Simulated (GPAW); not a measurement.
# MnSe: a ladder in the plane-wave cutoff, part 2 of 2

Wanted: the cheapest choice of the plane-wave cutoff that holds the magnetic results of MnSe.

GPAW 26.7.0; revPBE with U = 4 eV on Mn d; plane waves with GPAW's PAW setups, scalar-relativistic.

So far, largest spin moment in the augmentation sphere (μB): step 2 (rung 1 (250 eV), start ferro +) 4.50; step 5 (rung 2 (325 eV), start antiferro q=(0,0,1/2) +-) 4.44; step 6 (rung 3 (400 eV), start ferro +) 4.51; step 7 (rung 3 (400 eV), start antiferro q=(0,0,1/2) +-) 4.45; step 8 (rung 4 (500 eV), start ferro +) 4.51.

The database entry behind the starting cell is an old determination (1938), so it need not match the best structure at ambient conditions.

## (9) Rung 4 (500 eV), start antiferro q=(0,0,1/2) +-

Contents of order2.py:

```python
import json
import numpy as np
from ase import Atoms
from ase.parallel import paropen, parprint
from gpaw import GPAW

atoms = Atoms(['Mn', 'Mn', 'Se', 'Se'],
    cell=[[0.0, 2.91, 2.91],
         [2.91, 0.0, 2.91],
         [5.82, 5.82, 0.0]],
    scaled_positions=[[0.0, 0.0, 0.0],
         [0.0, 0.0, 0.5],
         [0.25, 0.25, 0.125],
         [0.25, 0.25, 0.625]],
    pbc=True,
    magmoms=[4.5, -4.5, 0.0, 0.0])
atoms.calc = GPAW(mode={'name': 'pw', 'ecut': 500},
    xc='revPBE',
    kpts={'size': (6, 6, 3), 'gamma': True},
    occupations={'name': 'fermi-dirac', 'width': 0.05},
    convergence={'density': 1e-05, 'energy': 1e-05},
    maxiter=200,
    setups={'Mn': ':d,4.0'},
    symmetry={'tolerance': 1e-4},
    txt='order2.txt')
e = atoms.get_potential_energy(force_consistent=True)
res = {'free_energy': e, 'energy_sigma0': atoms.get_potential_energy(), 'fermi_energy': atoms.calc.get_fermi_level()}
res['moments'] = atoms.get_magnetic_moments().tolist()
res['total'] = atoms.get_magnetic_moment()
parprint('site moments (muB):', np.round(res['moments'], 3))
parprint(f"total moment: {res['total']:.3f} muB")
parprint(f'free energy: {e:.6f} eV')
atoms.calc.write('order2.gpw')
with paropen('results.json', 'w') as f:
    json.dump(res, f)
```

Started as:

```bash
$ OMP_NUM_THREADS=1 python3 order2.py > order2.log
```

Numbers of over 12 decimals in the logs are rounded to 6 here.

Output:

```text
site moments (muB): [ 4.45e+00 -4.45e+00  1.00e-03 -1.00e-03]
total moment: 0.000 muB
free energy: -25.820740 eV

--- order2.txt ---
Input parameters:
  mode=PW(ecut=500),
  convergence={'density': 1e-05, 'energy': 1e-05},
  kpts=MonkhorstPack(size=(6, 6, 3), gamma=True),
  maxiter=200,
  occupations=Occupations(name='fermi-dirac', width=0.05),
  setups={'Mn': ':d,4.0'},
  symmetry=Symmetry(tolerance=0.0001),
[...]
|         26 |         9.193 |     0.000 |         9.193 |     0.000 |
|         27 |         9.193 |     0.000 |         9.193 |     0.000 |
|         28 |        10.884 |     0.000 |        10.884 |     0.000 |
|         29 |        10.884 |     0.000 |        10.884 |     0.000 |

Gap: 1.985 eV
Transition (v -> c):
  (s=0, k=0, n=20, [0.00, 0.00, 0.00]) -> (s=1, k=0, n=21, [0.00, 0.00, 0.00])
No difference between direct/indirect transitions


[key lines of the parts left out:]
Free energy:     -25.820740
Converged in 11 steps
dipole moment: (-32.321504, -32.321504, -32.305699)  # |e|*Ang
Fermi level: 5.241
```

Run time: 2.6 min. Hardware: 1 MPI rank of Intel Xeon Platinum 8259CL at 2.50GHz (Skylake/Cascade Lake), shared host; peak memory 0.3 GiB.

Numbers from this step:

| Quantity | Value |
| --- | --- |
| magnetization | 0 μB |
| final state | antiferromagnetic |
| largest moment | 4.450 μB |

This start lies -59.7 meV a seeded atom from the first, a change of +0.1 meV since rung 3; its largest moment is 4.45 μB.

## (10) Rung 5 (650 eV), start ferro +

Contents of order1.py:

```python
import json
import numpy as np
from ase import Atoms
from ase.parallel import paropen, parprint
from gpaw import GPAW

atoms = Atoms(['Mn', 'Se'],
    cell=[[0.0, 2.91, 2.91],
         [2.91, 0.0, 2.91],
         [2.91, 2.91, 0.0]],
    scaled_positions=[[0.0, 0.0, 0.0],
         [0.25, 0.25, 0.25]],
    pbc=True,
    magmoms=[4.5, 0.0])
atoms.calc = GPAW(mode={'name': 'pw', 'ecut': 650},
    xc='revPBE',
    kpts={'size': (6, 6, 6), 'gamma': True},
    occupations={'name': 'fermi-dirac', 'width': 0.05},
    convergence={'density': 1e-05, 'energy': 1e-05},
    maxiter=200,
    setups={'Mn': ':d,4.0'},
    symmetry={'tolerance': 1e-4},
    txt='order1.txt')
e = atoms.get_potential_energy(force_consistent=True)
res = {'free_energy': e, 'energy_sigma0': atoms.get_potential_energy(), 'fermi_energy': atoms.calc.get_fermi_level()}
res['moments'] = atoms.get_magnetic_moments().tolist()
res['total'] = atoms.get_magnetic_moment()
parprint('site moments (muB):', np.round(res['moments'], 3))
parprint(f"total moment: {res['total']:.3f} muB")
parprint(f'free energy: {e:.6f} eV')
atoms.calc.write('order1.gpw')
with paropen('results.json', 'w') as f:
    json.dump(res, f)
```

Started as:

```bash
$ OMP_NUM_THREADS=1 python3 order1.py > order1.log
```

Output:

```text
site moments (muB): [4.508 0.006]
total moment: 5.000 muB
free energy: -12.853478 eV

--- order1.txt ---
Input parameters:
  mode=PW(ecut=650),
  convergence={'density': 1e-05, 'energy': 1e-05},
  kpts=MonkhorstPack(size=(6, 6, 6), gamma=True),
  maxiter=200,
  occupations=Occupations(name='fermi-dirac', width=0.05),
  setups={'Mn': ':d,4.0'},
  symmetry=Symmetry(tolerance=0.0001),
  xc=XC(name='revPBE')

[...]
|         13 |         5.803 |     0.000 |         9.814 |     0.000 |
|         14 |        10.476 |     0.000 |        11.577 |     0.000 |
|         15 |        10.476 |     0.000 |        11.577 |     0.000 |
|         16 |        10.476 |     0.000 |        11.577 |     0.000 |

Gap: 1.007 eV
Transition (v -> c):
  (s=0, k=0, n=12, [0.00, 0.00, 0.00]) -> (s=0, k=0, n=13, [0.00, 0.00, 0.00])
No difference between direct/indirect transitions


[key lines of the parts left out:]
Free energy:     -12.853478
Converged in 10 steps
dipole moment: (-16.153806, -16.153806, -16.153806)  # |e|*Ang
Fermi level: 5.327
```

Elapsed: 24 s, on 1 MPI rank; peak memory 0.19 GiB.

This step gave:

| Item | Value |
| --- | --- |
| magnetization | 5.000 μB |
| final state | ferromagnetic |
| largest moment | 4.508 μB |

The largest moment is that of rung 4, at 0.91 times its CPU time.

## (11) Rung 5 (650 eV), start antiferro q=(0,0,1/2) +-

order2.py is the script of step 9 with these lines changed:

```diff
@@ -16,3 +16,3 @@
     magmoms=[4.5, -4.5, 0.0, 0.0])
-atoms.calc = GPAW(mode={'name': 'pw', 'ecut': 500},
+atoms.calc = GPAW(mode={'name': 'pw', 'ecut': 650},
     xc='revPBE',
```

Started as:

```bash
$ OMP_NUM_THREADS=1 python3 order2.py > order2.log
```

Output:

```text
site moments (muB): [ 4.45e+00 -4.45e+00  1.00e-03 -1.00e-03]
total moment: -0.000 muB
free energy: -25.826396 eV

--- order2.txt ---
Input parameters:
  mode=PW(ecut=650),
  convergence={'density': 1e-05, 'energy': 1e-05},
  kpts=MonkhorstPack(size=(6, 6, 3), gamma=True),
  maxiter=200,
  occupations=Occupations(name='fermi-dirac', width=0.05),
  setups={'Mn': ':d,4.0'},
  symmetry=Symmetry(tolerance=0.0001),
[...]
|         26 |         9.193 |     0.000 |         9.193 |     0.000 |
|         27 |         9.193 |     0.000 |         9.193 |     0.000 |
|         28 |        10.884 |     0.000 |        10.884 |     0.000 |
|         29 |        10.884 |     0.000 |        10.884 |     0.000 |

Gap: 1.984 eV
Transition (v -> c):
  (s=0, k=0, n=20, [0.00, 0.00, 0.00]) -> (s=0, k=0, n=21, [0.00, 0.00, 0.00])
No difference between direct/indirect transitions


[key lines of the parts left out:]
Free energy:     -25.826396
Converged in 11 steps
dipole moment: (-32.309487, -32.309487, -32.298270)  # |e|*Ang
Fermi level: 5.240
```

The job ended after 3.2 min (1 MPI rank; peak memory 0.36 GiB).

Numbers from this step:

| Item | Value |
| --- | --- |
| magnetization | 0 μB |
| final state | antiferromagnetic |
| largest moment | 4.450 μB |

This start lies -59.7 meV a seeded atom from the first, a change of -0.0 meV since rung 4; its largest moment is 4.45 μB.

## (12) Rung 6 (800 eV), start ferro +

order1.py is the script of step 10 with these lines changed:

```diff
@@ -14,3 +14,3 @@
     magmoms=[4.5, 0.0])
-atoms.calc = GPAW(mode={'name': 'pw', 'ecut': 650},
+atoms.calc = GPAW(mode={'name': 'pw', 'ecut': 800},
     xc='revPBE',
```

Started as:

```bash
$ OMP_NUM_THREADS=1 python3 order1.py > order1.log
```

Output:

```text
site moments (muB): [4.508 0.006]
total moment: 5.000 muB
free energy: -12.853828 eV

--- order1.txt ---
Input parameters:
  mode=PW(ecut=800),
  convergence={'density': 1e-05, 'energy': 1e-05},
  kpts=MonkhorstPack(size=(6, 6, 6), gamma=True),
  maxiter=200,
  occupations=Occupations(name='fermi-dirac', width=0.05),
  setups={'Mn': ':d,4.0'},
  symmetry=Symmetry(tolerance=0.0001),
  xc=XC(name='revPBE')

[...]
|         13 |         5.803 |     0.000 |         9.814 |     0.000 |
|         14 |        10.476 |     0.000 |        11.576 |     0.000 |
|         15 |        10.476 |     0.000 |        11.576 |     0.000 |
|         16 |        10.476 |     0.000 |        11.576 |     0.000 |

Gap: 1.007 eV
Transition (v -> c):
  (s=0, k=0, n=12, [0.00, 0.00, 0.00]) -> (s=0, k=0, n=13, [0.00, 0.00, 0.00])
No difference between direct/indirect transitions


[key lines of the parts left out:]
Free energy:     -12.853828
Converged in 10 steps
dipole moment: (-16.147773, -16.147773, -16.147773)  # |e|*Ang
Fermi level: 5.327
```

Elapsed: 38 s, on 1 MPI rank; peak memory 0.21 GiB.

Read from the output:

```yaml
magnetization: 5.000 μB
final_state: ferromagnetic
largest_moment: 4.508 μB
```

The largest moment is that of rung 5, at 1.6 times its CPU time.

## (13) Rung 6 (800 eV), start antiferro q=(0,0,1/2) +-

order2.py is the script of step 11 with these lines changed:

```diff
@@ -16,3 +16,3 @@
     magmoms=[4.5, -4.5, 0.0, 0.0])
-atoms.calc = GPAW(mode={'name': 'pw', 'ecut': 650},
+atoms.calc = GPAW(mode={'name': 'pw', 'ecut': 800},
     xc='revPBE',
```

Started as:

```bash
$ OMP_NUM_THREADS=1 python3 order2.py > order2.log
```

Output:

```text
site moments (muB): [ 4.45e+00 -4.45e+00  1.00e-03 -1.00e-03]
total moment: 0.000 muB
free energy: -25.827094 eV

--- order2.txt ---
Input parameters:
  mode=PW(ecut=800),
  convergence={'density': 1e-05, 'energy': 1e-05},
  kpts=MonkhorstPack(size=(6, 6, 3), gamma=True),
  maxiter=200,
  occupations=Occupations(name='fermi-dirac', width=0.05),
  setups={'Mn': ':d,4.0'},
  symmetry=Symmetry(tolerance=0.0001),
[...]
|         26 |         9.193 |     0.000 |         9.193 |     0.000 |
|         27 |         9.193 |     0.000 |         9.193 |     0.000 |
|         28 |        10.883 |     0.000 |        10.883 |     0.000 |
|         29 |        10.883 |     0.000 |        10.883 |     0.000 |

Gap: 1.984 eV
Transition (v -> c):
  (s=0, k=0, n=20, [0.00, 0.00, 0.00]) -> (s=1, k=0, n=21, [0.00, 0.00, 0.00])
No difference between direct/indirect transitions


[key lines of the parts left out:]
Free energy:     -25.827094
Converged in 10 steps
dipole moment: (-32.295670, -32.295670, -32.286195)  # |e|*Ang
Fermi level: 5.240
```

Elapsed: 4.7 min, on 1 MPI rank; peak memory 0.45 GiB.

Numbers from this step:

```
magnetization  : 0 μB
final state    : antiferromagnetic
largest moment : 4.450 μB
```

This start lies -59.7 meV a seeded atom from the first, a change of +0.0 meV since rung 5; its largest moment is 4.45 μB.

## (14) A faulty input

An input with a fault is tried, to see how the program answers.

Contents of run.py:

```python
import json
import numpy as np
from ase import Atoms
from ase.parallel import paropen, parprint
from gpaw import GPAW

atoms = Atoms(['Mn', 'Se'],
    cell=[[0.0, 2.91, 2.91],
         [2.91, 0.0, 2.91],
         [2.91, 2.91, 0.0]],
    scaled_positions=[[0.0, 0.0, 0.0],
         [0.25, 0.25, 0.25]],
    pbc=True,
    magmoms=[4.5, 0.0])
atoms.calc = GPAW(mode={'name': 'pw', 'ecut': 550},
    xc='revPBE',
    kpts={'size': (6, 6, 6), 'gamma': True},
    occupations={'name': 'fermi-dirac', 'width': 0.05},
    convergence={'density': 1e-05, 'energy': 1e-05},
    setups={0: ':g,5.0'},
    maxiter=50,
    symmetry={'tolerance': 1e-4},
    txt='run.txt')
e = atoms.get_potential_energy(force_consistent=True)
res = {'free_energy': e, 'energy_sigma0': atoms.get_potential_energy(), 'fermi_energy': atoms.calc.get_fermi_level()}
res['moments'] = atoms.get_magnetic_moments().tolist()
res['total'] = atoms.get_magnetic_moment()
parprint('site moments (muB):', np.round(res['moments'], 3))
parprint(f"total moment: {res['total']:.3f} muB")
parprint(f'free energy: {e:.6f} eV')
atoms.calc.write('run.gpw')
with paropen('results.json', 'w') as f:
    json.dump(res, f)
```

Started as:

```bash
$ OMP_NUM_THREADS=1 python3 run.py > run.log
```

Output:

```text
RuntimeError: Setup has 0 radial partial waves with angular momentum quantum number -1. Must be 1 or 2 for DFT+U.

--- run.txt ---
Input parameters:
  mode=PW(ecut=550),
  convergence={'density': 1e-05, 'energy': 1e-05},
  kpts=MonkhorstPack(size=(6, 6, 6), gamma=True),
  maxiter=50,
  occupations=Occupations(name='fermi-dirac', width=0.05),
  setups={0: ':g,5.0'},
  symmetry=Symmetry(tolerance=0.0001),
  xc=XC(name='revPBE')
```

Run time: 4.5 s. Hardware: 1 MPI rank; peak memory 0.16 GiB.

The input was rejected at the start.

The program's message: “RuntimeError: Setup has 0 radial partial waves with angular momentum quantum number -1. Must be 1 or 2 for DFT+U.”

The fault put into the input: a U on a shell that the setup lacks.

A U can act only on a shell that has projectors in the setup.

## (15) The rungs together

Ladder, by row:

```tsv
rung	cutoff (eV)	state from the first start	state from the second start	second less first (meV a seeded atom)	moment, first (μB)	moment, second (μB)	CPU time (s)
1	250	ferromagnetic	antiferromagnetic	-60.23	4.499	4.441	60.32
2	325	ferromagnetic	antiferromagnetic	-60.01	4.502	4.444	106.3
3	400	ferromagnetic	antiferromagnetic	-59.8	4.507	4.449	94.72
4	500	ferromagnetic	antiferromagnetic	-59.72	4.508	4.45	184.4
5	650	ferromagnetic	antiferromagnetic	-59.72	4.508	4.45	214
6	800	ferromagnetic	antiferromagnetic	-59.72	4.508	4.45	318.2
```

## (16) What came out

| Property | Result |
| --- | --- |
| range of the moment in the table, second start | 4.44 to 4.45 μB |
| range of CPU time | 60 s to 5.3 min |
| range of the energy difference | -60.2 to -59.7 meV a seeded atom |
| first rung from which all stay within 3.0 meV of the last | 1 |

**Reading.** From rung 1 on the result stays within 0.51 meV of the last rung, inside the margin of 3.0 meV set for it, at 19 % of the last rung's cost. The second start ends lower on every rung of the table; whether functional and cell give the true order is another question.

[Logs and program files are shortened in this print: banners, set-up blocks, solver, clock and traceback lines can be left out without a mark of their own.]

[Logs are printed without paths, hosts, clocks, repeated set-up lines and the standing remarks that a program may print on its own settings, such as how far it seeks lower states.]

[Hosts, paths, dates, database ids (printed as entryN), source tags and the programs' standing remarks are cut or masked in the printed files.]

[Where a cell is said to come from a database of computed structures, the database is the Materials Project.]
